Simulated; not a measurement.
# MgO (Fm-3m): Mg_i (8-fold void), q = +1, part 2 of 2

One charge state (+1) of a self-interstitial in MgO (Fm-3m), run in a cell of 54 host atoms with 1 Mg put in.

Plane-wave PAW DFT, r2SCAN; relaxation and single points of a defect supercell at fixed charge in a uniform background.

So far: The structure; Geometry, r2SCAN.

**3. Single point on the relaxed structure**

Level of this step: plane-wave PAW DFT, r2SCAN; single point of a charged defect supercell on the structure relaxed with r2SCAN; PAW set soft_1.

The relaxed structure is kept and the sampling changed to a 2×2×2 shifted mesh. This run also reports how far each state near the gap is spread, and the spin density at the nuclei.

The sampling is now a 2×2×2 shifted mesh.

The input, qp1_M1.point/input.yaml:

```yaml
crystal:
  checkpoint: "../qp1_M1.relax.run"
  host: checkpoint
total_charge: 1
basis:
  ecutwfc: 500
  xc_grid: 2
hamiltonian:
  xc: r2scan
  pseudopotentials: { kind: paw, paw: { folder: soft_1 } }
kpoints:
  mp_grid: { grid: [2, 2, 2], shift: [0.5, 0.5, 0.5] }
magnetization:
  spin_polarized: true
  initial_magnetization: 1
  spin_locking: { lock_magnetization: hard }
scf:
  occupations: { method: fermi_dirac, width: 0.01 }
  max_iter: 80
output:
  forces: true
  eigenvalues: true
  charged_corrections:
    epsilon: 3.24
    static_epsilon: 10.37
    defect_position: [0.25, 0.25, 0.916667]
  eigenstates: { localisation: true }
  populations: true
  efg: {}
checkpoint:
  read: "../qp1_M1.relax.run"
  write: "../qp1_M1.point.run"
  compress: false
  write_wavefunctions: false
  write_every: 100000
```

Command:

```
dft run input.yaml --threads 4 --pin off --max-ram 7536MiB --backend cpu --events-out ev --progress --plain --runs-dir out
```

Numbers of over 12 decimals in the logs are rounded to 6 here.

Output:

```text
[...]
crystal.checkpoint: the structure is that of <dir>, a `relax` run, at its step 6: its result, under r2scan at a charge of 1 e; 55 atoms read, 0 with a starting moment; crystal.structure_sha256 for this input is
[...]
Crystal: 55 atoms, lattice volume = 502.776 Å³
Basis set: ecut = 500 eV, 12675 PW (Γ), exchange–correlation on 144×144×144 points (8 copies of the dense FFT grid, shifted against one another)
Bands: 276, of which v1, the nominal top of the filled ones, is band 221 counted from 1 (220 counted from 0)
Symmetry: 1 space group operations
[...]
k-points: 4 of 8 (time reversal used)
[...]
Stability of the state it starts from, as read at its close in the collinear treatment: not read, because the mixer in use, unlike msr1, does not test its closes by its own steps (another_mixer); its run was given moments
Starting moments: Σ|m| = 1 μB on 55 of 55 sites; this step starts from the density that it was given
[...]
SCF iter  10: F=-69382.420020 eV  HF=-69382.420020 eV  |F-HF|=8.15e-10  |Δ(HF+E_count)|=   3.62e-8  Δρ=1.57e-6 (↑1.57e-6 ↓1.49e-6)  dr2=3.36e-8  dr2_τ=4.32e-10  dr2_m=2.94e-10  M=1.000 μB ∫|m|=1.028 μB  ethr=2.27e-11  ⟨swp⟩=6.9  Hψ=7761  notcnv=0
SCF 1 converged in 10 iterations: F = -69382.420020 eV  dr2 = 3.36e-8
[...]
this state was not tested for a lower state beside it, because the mixer in use, unlike msr1, does not test its closes by its own steps (another_mixer; see scf.mixing.algorithm and scf.lower_state_search)
SCF converged after 10 iterations
Magnetization: 1.0000 μB (221.0000 up, 220.0000 down)
Absolute magnetization: 1.0265 μB (∫|ρ↑−ρ↓|, with the PAW one-centre terms)
[...]
Per-site moments (μB) at R_I (Å): [(0.00422656, 0.858493), (0.021918, 0.760901), (0.00383057, 0.858648), [... 52 left out ...]
Free energy (F): -69382.420020 eV
[...]
Internal energy: -69382.420020 eV  (E = F + TS)
E sigma→0 (E₀):  -69382.420020 eV
Fermi energy:    14.295370 (↑ 15.042568, ↓ 10.931158) eV
[...]
--- Forces (eV/Å), atoms counted from 1 ---
  atom   1  Mg     0.01215294     0.01043150     0.08608183
  atom   2  O      0.14169366     0.13759436    -0.17026538
  [... 3 atoms left out ...]
  atom   6  O     -0.13032628    -0.13144668    -0.13534904
  atom   7  Mg    -0.04857444     0.03963321     0.04242076
  [... 4 atoms left out ...]
  atom  12  O      0.14871538    -0.17482524     0.14029507
  [... 6 atoms left out ...]
  atom  19  Mg     0.04175555    -0.04620084     0.04776010
  [... 4 atoms left out ...]
  atom  24  O     -0.17851400     0.15338370     0.14841654
  atom  25  Mg    -0.04356583    -0.03540129    -0.03332547
  [... 3 atoms left out ...]
  atom  29  Mg     0.04343595     0.04630091    -0.04589421
  [... 25 atoms left out ...]
  atom  55  Mg     0.00109918    -0.00962297    -0.01590354
  max |Σ_I F_I| component: 1.60e-2 eV/Å
--- PAW observables at the nuclei: V_zz in 10²¹ V/m², potentials from the cell's mean, atoms counted from 1 ---
  atom   1  Mg V_zz =    +0.078944   η = 0.8528   by run symmetry: allowed
            electrostatic potential = -1106.036363 V   contact ρ = 7811.709447 e/Å³   contact ρ_s (e/Å³): all electrons +0.362230, valence +0.353490
  atom   2  O  V_zz =    -0.970123   η = 0.0239   by run symmetry: allowed
[...]
atom   6  O  V_zz =    -0.860285   η = 0.0079   by run symmetry: allowed
[...]
atom   7  Mg V_zz =    +2.628354   η = 0.0064   by run symmetry: allowed
[...]
atom  12  O  V_zz =    -0.970961   η = 0.0273   by run symmetry: allowed
[...]
atom  19  Mg V_zz =    +2.638530   η = 0.0085   by run symmetry: allowed
[...]
atom  24  O  V_zz =    -0.978927   η = 0.0153   by run symmetry: allowed
[...]
atom  25  Mg V_zz =    +2.699215   η = 0.0029   by run symmetry: allowed
[...]
atom  29  Mg V_zz =    +2.639594   η = 0.0087   by run symmetry: allowed
[...]
atom  55  Mg V_zz =    +0.067599   η = 0.4413   by run symmetry: allowed
[...]
--- Charged-cell corrections in eV (Makov–Payne, q = +1.000 e, ε = 3.240 of the electrons, 10.370 with the ions) ---
[...]
E_corr1          = +0.807157  (monopole, q²α_M/2εL)
  F Makov-Payne    = n/a  (the rows are of the electrons' constant alone; dft place-levels tells what screens the charge)
[...]
--- Band table (eV; the first three rows and the last of 8) ---
[...]
[... further k-points left out ...]
--- Löwdin populations: 55 sites ---
  site symbol       q [e]    m [muB]
     0     Mg      8.4469     0.0170
     1      O      7.4186     0.0272
  [... 3 atoms left out ...]
     5      O      7.4182     0.0271
     6     Mg      8.4846     0.0459
  [... 4 atoms left out ...]
    11      O      7.4187     0.0272
  [... 6 atoms left out ...]
    18     Mg      8.4846     0.0459
  [... 4 atoms left out ...]
    23      O      7.4188     0.0271
    24     Mg      8.4872     0.0489
  [... 3 atoms left out ...]
    28     Mg      8.4841     0.0454
  [... 25 atoms left out ...]
    54     Mg      8.5333     0.0937
  spilling = 0.008538 (of n_electrons = 441.000000)
```

The job ended after 2.6 min (4 threads of Intel Xeon Platinum 8259CL at 2.50GHz (Skylake/Cascade Lake), shared host; peak memory 4 GiB).

Under r2SCAN at a 2×2×2 shifted mesh the largest force component on this structure is 0.18 eV/Å, so it isn't at rest in these settings.

From eigenstates.tsv, first k-point; energies on the run's zero. The participation number counts the atoms that a state is spread over, of 55; bands count from 0.

| spin | band | energy (eV) | occupation | participation | largest share on | share |
| --- | --- | --- | --- | --- | --- | --- |
| down | 214 | 7.476 | 1.00 | 16.7 | O4 | 0.10 |
| down | 215 | 7.535 | 1.00 | 18.2 | O52 | 0.13 |
| down | 216 | 7.617 | 1.00 | 24.2 | O26 | 0.09 |
| down | 217 | 7.617 | 1.00 | 24.2 | O26 | 0.09 |
| down | 218 | 7.906 | 1.00 | 24.1 | O50 | 0.08 |
| down | 219 | 7.906 | 1.00 | 24.0 | O4 | 0.08 |
| down | 220 | 13.949 | 0.00 | 50.7 | O2 | 0.03 |
| down | 221 | 15.825 | 0.00 | 45.1 | Mg25 | 0.04 |
| down | 222 | 16.437 | 0.00 | 43.1 | O6 | 0.06 |
| down | 223 | 16.542 | 0.00 | 32.6 | Mg19 | 0.07 |
| down | 224 | 16.543 | 0.00 | 32.7 | Mg29 | 0.08 |
| up | 215 | 7.514 | 1.00 | 17.5 | O52 | 0.14 |
| up | 216 | 7.591 | 1.00 | 23.9 | O26 | 0.09 |
| up | 217 | 7.591 | 1.00 | 23.9 | O26 | 0.09 |
| up | 218 | 7.882 | 1.00 | 23.5 | O50 | 0.08 |
| up | 219 | 7.882 | 1.00 | 23.4 | O4 | 0.08 |
| up | 220 | 13.822 | 1.00 | 48.6 | O2 | 0.03 |
| up | 221 | 15.692 | 0.00 | 42.8 | Mg25 | 0.05 |
| up | 222 | 16.308 | 0.00 | 41.4 | O6 | 0.06 |
| up | 223 | 16.388 | 0.00 | 28.9 | Mg19 | 0.08 |
| up | 224 | 16.390 | 0.00 | 29.0 | Mg29 | 0.08 |
| up | 225 | 16.614 | 0.00 | 46.6 | Mg25 | 0.06 |

Löwdin populations of the atoms near the centre, and their excess over far atoms of the same element, which can also hold differences between inequivalent host sites (the log counts sites from 0):

| atom | distance from the centre (Å) | electrons | excess |
| --- | --- | --- | --- |
| Mg55 | 0.01 | 8.533 | 0.091 |
| O6 | 1.84 | 7.418 | -0.010 |
| O2 | 1.84 | 7.419 | -0.010 |
| O12 | 1.85 | 7.419 | -0.010 |
| O24 | 1.85 | 7.419 | -0.009 |
| Mg7 | 2.23 | 8.485 | 0.042 |
| Mg19 | 2.23 | 8.485 | 0.042 |
| Mg29 | 2.23 | 8.484 | 0.042 |

The atoms' spheres hold 0.45 of the 1 μB, none over 0.03 μB.

Contact couplings A = (2/3) μ0 ge μB gN μN ρs / (2S h), for each element's most abundant magnetic isotope:

| atom | isotope | distance from the centre (Å) | contact spin density (e/Å³) | A (MHz) |
| --- | --- | --- | --- | --- |
| O6 | 17O | 1.84 | 2.04 | -183.3 |
| O2 | 17O | 1.84 | 1.97 | -176.9 |
| O12 | 17O | 1.85 | 1.96 | -176.3 |
| O24 | 17O | 1.85 | 1.96 | -176.1 |
| O8 | 17O | 3.53 | 0.787 | -70.7 |
| O20 | 17O | 3.53 | 0.787 | -70.7 |
| O30 | 17O | 3.53 | 0.785 | -70.5 |
| O14 | 17O | 3.52 | 0.726 | -65.2 |
| O38 | 17O | 3.52 | 0.726 | -65.2 |
| O48 | 17O | 3.52 | 0.725 | -65.1 |

From the caveats of place-levels on the r2SCAN run of this state at a 2×2×2 shifted mesh, each cut to its opening words:

- charge +1 (1 μB): it parts from the run at its places by a charge that spreads by about 2.2 Å along one vector (1.3 Å or more is wide), by its potential at epsilon 3.24, taken [...]
- charge +1 (1 μB): its alignment with the host at atomic sites is doubtful: the mean over the far sites moves by -0.1010 eV from their farther parts to their nearer, more than [...]
- charge +1 (1 μB): the host's ions (past the first shell or, of a walk that freed a part, those that it held) aren't shown at rest: they stand up to 0.041 Å off their sites, 1.39 [...]
- charge +1 (1 μB): its displacements don't fall off away from the defect: farther atoms stand 0.016 Å off the host's places
- charge +1 (1 μB): its moments are held at its close (magnetization.spin_locking), by a field of 0.346 eV a Bohr magneton, and its energy and levels are of the state that this [...]
- charge +1 (1 μB): flagged: stability check not made

**4. What came out**

| Item | Value |
| --- | --- |
| charge | +1 |
| total moment | 1.00 μB, locked in the input |
| energy gained in the first finished relaxation of this state as set up | 8.39 eV, from the start as set up |
| largest displacement from the places given at the start | 0.41 Å |
| neighbours of Mg55 | O 1.84, O 1.84, O 1.84, O 1.85, Mg 2.23, Mg 2.23, Mg 2.23, Mg 2.23 Å |
| states at the filling edge | highest filled above lowest empty |

What this shows: At charge +1 the cell relaxes by 8.39 eV from its start (a figure that depends in part on that start) in its first finished relaxation; after the last one (r2SCAN) atoms stand up to 0.41 Å from the places given at the start. place-levels (r2SCAN) holds charge +1 at 1 μB, and puts (+2/+1) at 5.69 eV (no change of the lowest state) and (+1/0) at 5.68 eV (with band filling) (no change of the lowest state) above the valence top, with a gap of 5.68 eV. The energy fell by 8.391 eV from the randomly displaced start; against the sites as typed, Mg25 ends farthest off, by 0.41 Å, once the mean shift is taken out. Against a neutral run at the same places, place-levels reads the difference in charge as wide (2.17 Å where it is widest against the cell, wide from 1.26 Å); the carrier so read can be that of either run. Under r2SCAN at a 2×2×2 shifted mesh, the highest filled level lies above the lowest empty one, over k-points or spin channels, under a smearing of 0.01 eV. Under r2SCAN the spin or a carrier reads as spread out; as far as it is, those hyperfine couplings shrink as the cell grows and aren't those of a centre alone. Limits: the images are only 8.9 Å apart; r2SCAN makes the gap too small and tends to spread out bound carriers; force components of up to 0.18 eV/Å remain in a run at the final settings.

[Logs are printed without paths, hosts, clocks, repeated set-up lines and the standing remarks that a program may print on its own settings, such as how far it seeks lower states.]

[Hosts, paths, dates, database ids (printed as entryN), source tags and the programs' standing remarks are cut or masked in the printed files.]

[A defect's name tells the site on which it was built; relaxed atoms can leave that site.]

[For some hosts the program warned that the k-mesh of the response run may be too coarse for force constants and the static dielectric constant; such warnings are not shown here.]
